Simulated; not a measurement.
# ZnCl2 (model structure): what the settings do to the optical spectrum, part 2 of 2

Aim: to see which settings the spectrum of ZnCl2 (model structure) depends on, and what each costs. The structure is a model built here, which may or may not match a known phase.

DFT, PBE, plane-wave PAW, default files, scalar-relativistic, independent-particle optical response without local fields.

So far. Step 4 (Biaxial strain, x +6.0 %, y +6.0 %): The static polarisability stays at 1.44 Å, the least direct gap goes from 4.48 to 3.89 eV, the onset goes from 4.78 to 4.02 eV and the strongest peak, at 7.56 eV before, now lies at 9.77 eV (another peak of like height takes the lead), at about the same cost. Step 5 (Sum at the mesh points, 15×15×1): The static polarisability stays at 1.44 Å and the least direct gap stays at 4.48 eV, in 52 % of the base run's time.

**6. Another setting tried**

In this try the input is made faulty on purpose, to show what that does.

File input.yaml:

```yaml
crystal:
  lattice:
    - [3.6011712453, 0.0046541431, 0.0]
    - [1.7925779798, 3.1208324033, 0.0]
    - [0.0, 0.0, 17.74]
  atoms:
    - { symbol: Zn, position: [0.6671709133, 0.6654930167, 0.5] }
    - { symbol: Cl, position: [-7.529e-06, -0.0011633235, 0.577104695] }
    - { symbol: Cl, position: [0.3343493557, 0.3321493568, 0.422895305] }
kpoints:
  mp_grid: { grid: [9, 9, 1] }
scf:
  occupations: { method: fixed }
  max_iter: 60
hamiltonian:
  xc: pbe
  pseudopotentials: { kind: paw }
output:
  optics:
    e_range: [0, 15]
    de: 0.05
    sigma: 0.1
    nscf_kmesh: { grid: [1, 1, 1] }
    bands: { spectra_wanted_up_to: 15 }
    kdotp_interpolation: "off"
```

Run with:

```sh
> dft run input.yaml --threads 4 --pin off --max-ram 8192MiB --backend cpu --events-out ev --progress --plain --runs-dir out
```

Numbers of over 12 decimals in the logs are rounded to 6 here.

The log of the run:

```text
[...]
Crystal: 3 atoms, lattice volume = 199.226 Å³
Basis set: ecut = 420 eV, 3871 PW (Γ)
Bands: 17, of which v1, the nominal top of the filled ones, is band 13 counted from 1 (12 counted from 0)
Symmetry: 2 space group operations
[...]
k-points: 41 of 81
[...]
SCF iter   1: F=—  HF=-5481.285871 eV  |F-HF|=—  |Δ(HF+E_count)|=         —  Δρ=8.59e-4  dr2=9.04e-4  ethr=1.77e-3  ⟨swp⟩=5.7  Hψ=3781  notcnv=0  defer=68
[...]
SCF iter  10: F=-5481.287468 eV  HF=-5481.287468 eV  |F-HF|=3.64e-12  |Δ(HF+E_count)|=  1.09e-11  Δρ=1.41e-8  dr2=9.47e-13  ethr=1.00e-12  ⟨swp⟩=10.8  Hψ=3684  notcnv=0
SCF 1 converged in 10 iterations: F = -5481.287468 eV  dr2 = 9.47e-13
[...]
NSCF: frozen V_eff on 1 k-points
WARN: output.optics: on 1 of the rows wanted, those up to 15.000 eV, the energy-loss function is not bounded in the bands left out, and is left empty along some axis. In full: what the bands over the 46 summed would add to eps1, eps2 and the energy-loss function is held between a lower and an upper bound (12 Lanczos steps). eps1, eps2 and their loss function (loss_summed_bands) are given on every row as the summed ba [...]
SCF converged after 10 iterations
Free energy (F): -5481.287468 eV
[...]
Internal energy: -5481.287468 eV  (E = F + TS)
E sigma→0 (E₀):  -5481.287468 eV
Fermi energy:    -4.386364 eV
[...]
--- Band table (eV; the first three rows and the last of 41) ---
  k-point 0: bands = [... 9 lower, -4.8081, -4.8055, -4.4033, -4.3970, 0.0797, 2.1445, 3.2095, 3.2686]
  k-point 1: bands = [... 9 lower, -5.0131, -4.9707, -4.6991, -4.3891, 0.4466, 2.6086, 3.2816, 3.4343]
  k-point 2: bands = [... 9 lower, -5.3284, -5.3218, -4.8716, -4.4086, 0.8898, 2.9254, 3.7574, 3.9653]
  k-point 40: bands = [... 9 lower, -6.1829, -5.8649, -4.6641, -4.6389, 0.5178, 3.4403, 4.8705, 5.1514]
```

The job ended after 1.9 s (4 threads of Intel Xeon 6975P-C (Granite Rapids), shared host; peak memory 0.55 GiB).

The run finished. A setting was moved off its sound value on purpose, so it serves as a test and not as the result.

The fault put into the input: one k-point with the interpolation off (output.optics.kdotp_interpolation = "off" and output.optics.nscf_kmesh.grid = [1, 1, 1]).

The base run's input doesn't have this fault.

The static polarisability goes from 1.44 to 3.81 Å and the least direct gap stays at 4.48 eV, in 8.5 % of the base run's time.

The absorbance of the free sheet has structure finer than the step of the table below, so its rows give means over 0.5 eV, whole bins alone (the curve runs from 0 to 15 eV). Peaks (eV: height): sound run 6.30: 17.3, 7.55: 20.2, 9.25: 14.8, 10.25: 16.4, 11.25: 15.1, 12.70: 10.5; this run 4.90: 49.4, 6.55: 49.8, 7.65: 7.12, 9.20: 49.2, 11.50: 9.09, 12.60: 49.4, 13.70: 6.59.

The runs together. The absorbance of the free sheet by photon energy; means over each step:

| photon energy (eV) | sound run (%) | this run (%) |
| --- | --- | --- |
| 4.0 | 0 | 0 |
| 4.5 | 0.102 | 1.62 |
| 5.0 | 2.32 | 23.3 |
| 5.5 | 3.56 | 0.00135 |
| 6.0 | 5.24 | 0.00187 |
| 6.5 | 12.3 | 24.6 |
| 7.0 | 8.54 | 0.179 |
| 7.5 | 16.3 | 2.30 |
| 8.0 | 11.4 | 2.04 |
| 8.5 | 6.80 | 0.00141 |
| 9.0 | 9.60 | 17.8 |
| 9.5 | 10.9 | 7.58 |
| 10.0 | 12.7 | 0.0281 |
| 10.5 | 13.2 | 0 |
| 11.0 | 11.1 | 2.43 |
| 11.5 | 12.0 | 3.40 |
| 12.0 | 7.90 | 1.17 |
| 12.5 | 9.33 | 25.0 |
| 13.0 | 7.69 | 9.04 |
| 13.5 | 8.15 | 1.61 |
| 14.0 | 5.45 | 1.60 |
| 14.5 | 6.37 | 0.305 |

**7. Open boundary along the normal**

A sheet's results per area should not hang on the cell's height; this step tests that.

input.yaml: that of step 6 with these lines changed.

```diff
@@ -9,2 +9,3 @@
     - { symbol: Cl, position: [0.3343493557, 0.3321493568, 0.422895305] }
+  periodic: [true, true, false]
 kpoints:
@@ -13,3 +14,2 @@
   occupations: { method: fixed }
-  max_iter: 60
 hamiltonian:
@@ -22,4 +22,3 @@
     sigma: 0.1
-    nscf_kmesh: { grid: [1, 1, 1] }
+    nscf_kmesh: { grid: [16, 16, 1] }
     bands: { spectra_wanted_up_to: 15 }
-    kdotp_interpolation: "off"
```

The log of the run:

```text
[...]
Crystal: 3 atoms, lattice volume = 328.726 Å³
Basis set: ecut = 420 eV, 6357 PW (Γ)
Bands: 17, of which v1, the nominal top of the filled ones, is band 13 counted from 1 (12 counted from 0)
[...]
k-points: 41 of 81
[...]
SCF 1 converged in 10 iterations: F = -5481.287495 eV  dr2 = 4.64e-13
[...]
SCF converged after 10 iterations
Free energy (F): -5481.287495 eV
[...]
Fermi energy:    -7.884690 eV
[...]
(head of the table of spectra)
# eps_inf(xx yy zz) = 1.617736 1.617739 1.544449
# eps_inf_bands = all
# eps_inf_summed_bands(xx yy zz) = 1.603274 1.603277 1.529755
# eps_inf_completed(xx yy zz) = 1.617736 1.617739 1.544449
# k_sum = mesh_cells
# eps2_relative_error = 0.0007
# eps_inf_relative_error = 0.0047
# f_sum_n_eff(xx yy zz) = 13.666717 13.666513 13.610111 of n_electrons = 26.000000
# f_sum_n_eff_momentum_only(xx yy zz) = 17.299648 17.299884 17.182971
# n_bands = 57
# n_bands_set_by = photon_energy
# valid_up_to_ev = 20.499807
# evaluated_top_ev = 38.300000
# all_electron_strengths = true
# band_completion = completed
# lanczos_steps = 7
# wanted_up_to_ev = 15.000000
# change_inside_cells = 0.0002 (estimated)
```

It took 41 s on 4 threads; peak memory 2.9 GiB.

Read-outs, printed or worked out from the files:

- onset (0.5 % absorbance, or the direct gap if higher): 4.775 eV
- strongest absorbance peak: 7.564 eV
- peak absorbance: 20.31 %
- bands summed: 57
- spectra valid up to: 20.50 eV
- program's estimate of the k-sum error in Im epsilon: 0.07 %
- electrons in the f-sum: 13.67

The absorbance of the free sheet has structure finer than the step of the table below, so its rows give means over 0.5 eV, whole bins alone (the curve runs from 0 to 15 eV). Peaks (eV: height): base run 6.30: 17.3, 7.55: 20.2, 9.25: 14.8, 10.25: 16.4, 11.25: 15.1, 12.70: 10.5; open boundary along the normal 6.30: 17.3, 7.55: 20.2, 9.25: 14.5, 10.25: 16.5, 11.25: 16.1, 12.65: 10.2.

The runs together. Table of absorbance of the free sheet by photon energy; means over each step:

```
photon energy (eV)  base run (%)  open boundary along the normal (%)
               4.0             0                                   0
               4.5         0.102                               0.102
               5.0          2.32                                2.32
               5.5          3.56                                3.56
               6.0          5.24                                5.24
               6.5          12.3                                12.3
               7.0          8.54                                8.54
               7.5          16.3                                16.3
               8.0          11.4                                11.4
               8.5          6.80                                6.60
               9.0          9.60                                10.0
               9.5          10.9                                10.7
              10.0          12.7                                12.7
              10.5          13.2                                13.1
              11.0          11.1                                11.2
              11.5          12.0                                11.5
              12.0          7.90                                8.99
              12.5          9.33                                8.93
              13.0          7.69                                7.64
              13.5          8.15                                7.36
              14.0          5.45                                6.39
              14.5          6.37                                6.22
```

The static polarisability stays at 1.44 Å, the least direct gap stays at 4.48 eV, the onset stays at 4.78 eV and the strongest peak stays at 7.56 eV, at 1.8 times the base run's time.

**8. Coarser mesh, 6×6×1**

The spectrum is a sum over the zone, so the mesh is the first thing to converge.

input.yaml: that of step 7 with these lines changed.

```diff
@@ -9,3 +9,2 @@
     - { symbol: Cl, position: [0.3343493557, 0.3321493568, 0.422895305] }
-  periodic: [true, true, false]
 kpoints:
@@ -22,3 +21,3 @@
     sigma: 0.1
-    nscf_kmesh: { grid: [16, 16, 1] }
+    nscf_kmesh: { grid: [6, 6, 1] }
     bands: { spectra_wanted_up_to: 15 }
```

The log of the run:

```text
[...]
Crystal: 3 atoms, lattice volume = 199.226 Å³
Basis set: ecut = 420 eV, 3871 PW (Γ)
Bands: 17, of which v1, the nominal top of the filled ones, is band 13 counted from 1 (12 counted from 0)
[...]
k-points: 41 of 81
[...]
SCF 1 converged in 10 iterations: F = -5481.287468 eV  dr2 = 9.47e-13
[...]
SCF converged after 10 iterations
Free energy (F): -5481.287468 eV
[...]
Fermi energy:    -4.386364 eV
[...]
(head of the table of spectra)
# eps_inf(xx yy zz) = 2.019507 2.019483 1.898498
# eps_inf_bands = all
# eps_inf_summed_bands(xx yy zz) = 1.994823 1.994799 1.873589
# eps_inf_completed(xx yy zz) = 2.019507 2.019483 1.898498
# k_sum = mesh_cells
# eps2_relative_error = 0.0015
# eps_inf_relative_error = 0.0044
# f_sum_n_eff(xx yy zz) = 13.623482 13.622705 13.570097 of n_electrons = 26.000000
# f_sum_n_eff_momentum_only(xx yy zz) = 17.224494 17.221154 17.111705
# n_bands = 46
# n_bands_set_by = photon_energy
# valid_up_to_ev = 19.911344
# evaluated_top_ev = 38.100000
# all_electron_strengths = true
# band_completion = completed
# lanczos_steps = 9
# wanted_up_to_ev = 15.000000
# change_inside_cells = 0.0012 (estimated)
```

The job ended after 6.2 s (4 threads; peak memory 0.85 GiB; 23 s of CPU time).

This step gave:

```
peak absorbance                                     : 20.27 %
bands summed                                        : 46
spectra valid up to                                 : 19.91 eV
program's estimate of the k-sum error in Im epsilon : 0.15 %
electrons in the f-sum                              : 13.62
```

The absorbance of the free sheet has structure finer than the step of the table below, so its rows give means over 0.5 eV, whole bins alone (the curve runs from 0 to 15 eV). Peaks (eV: height): base run 6.30: 17.3, 7.55: 20.2, 9.25: 14.8, 10.25: 16.4, 11.25: 15.1, 12.70: 10.5; coarser mesh, 6×6×1 6.30: 17.2, 7.55: 20.2, 9.25: 14.8, 10.25: 16.4, 11.25: 15.1, 12.70: 10.6.

The runs together. Table of absorbance of the free sheet by photon energy; means over each step:

```csv
photon energy (eV),base run (%),"coarser mesh, 6×6×1 (%)"
4.0,0,0
4.5,0.102,0.102
5.0,2.32,2.32
5.5,3.56,3.56
6.0,5.24,5.24
6.5,12.3,12.3
7.0,8.54,8.54
7.5,16.3,16.3
8.0,11.4,11.4
8.5,6.80,6.80
9.0,9.60,9.60
9.5,10.9,10.9
10.0,12.7,12.7
10.5,13.2,13.2
11.0,11.1,11.1
11.5,12.0,12.0
12.0,7.90,7.90
12.5,9.33,9.34
13.0,7.69,7.69
13.5,8.15,8.15
14.0,5.45,5.45
14.5,6.37,6.37
```

The static polarisability stays at 1.44 Å, the least direct gap stays at 4.48 eV, the onset stays at 4.78 eV and the strongest peak stays at 7.56 eV, in 28 % of the base run's time.

**9. Cost and result**

Missteps, static runs and runs along another axis are left out of this table.

Times are for 4 threads of Intel Xeon 6975P-C (Granite Rapids), shared host. Results by setting:

```csv
no.,run,least direct gap on the mesh (eV),static polarisability along x (Å),time,memory (GiB)
1,spectrum,4.477,1.439,22 s,1.9
2,"biaxial strain, x +6.0 %, y +6.0 %",3.893,1.436,20 s,1.7
3,"sum at the mesh points, 15×15×1 (k not converged)",4.477,1.439,12 s,1.3
4,open boundary along the normal,4.477,1.439,41 s,2.9
5,"coarser mesh, 6×6×1",4.477,1.439,6.2 s,0.85
```

**10. Outcome**

```
static polarisability along x                         : 1.44 Å
onset (0.5 % absorbance, or the direct gap if higher) : 4.78 eV
strongest absorbance peak                             : 7.56 eV
peak absorbance                                       : 20.3 %
```

The static polarisability changes by under 1 % in “biaxial strain, x +6.0 %, y +6.0 %”, “coarser mesh, 6×6×1”, “open boundary along the normal” and “sum at the mesh points, 15×15×1”. In the base run the highest peak of the absorbance is 20.3 % of normally incident light, at 7.56 eV (E ∥ x, up to 15 eV). Across the runs of step 9 the least direct gap on the mesh runs from 3.89 eV (biaxial strain, x +6.0 %, y +6.0 %) to 4.48 eV (open boundary along the normal), while the wall time spans a factor of 6.6. Excitons and phonon-assisted transitions are missing, and so are local fields; PBE gaps are as a rule too small, which pulls the onset down and the polarisability up. In the base run ε includes the program's bounded estimate of what the bands above those summed add. In the base run the cell is 17.7 Å high, and the in-plane polarisability is (ε − 1) times that height over 4π; a run in another cell uses its own height.

[Logs are printed without paths, hosts, clocks, repeated set-up lines and the standing remarks that a program may print on its own settings, such as how far it seeks lower states.]

[Hosts, paths, dates, database ids (printed as entryN), source tags and the programs' standing remarks are cut or masked in the printed files.]
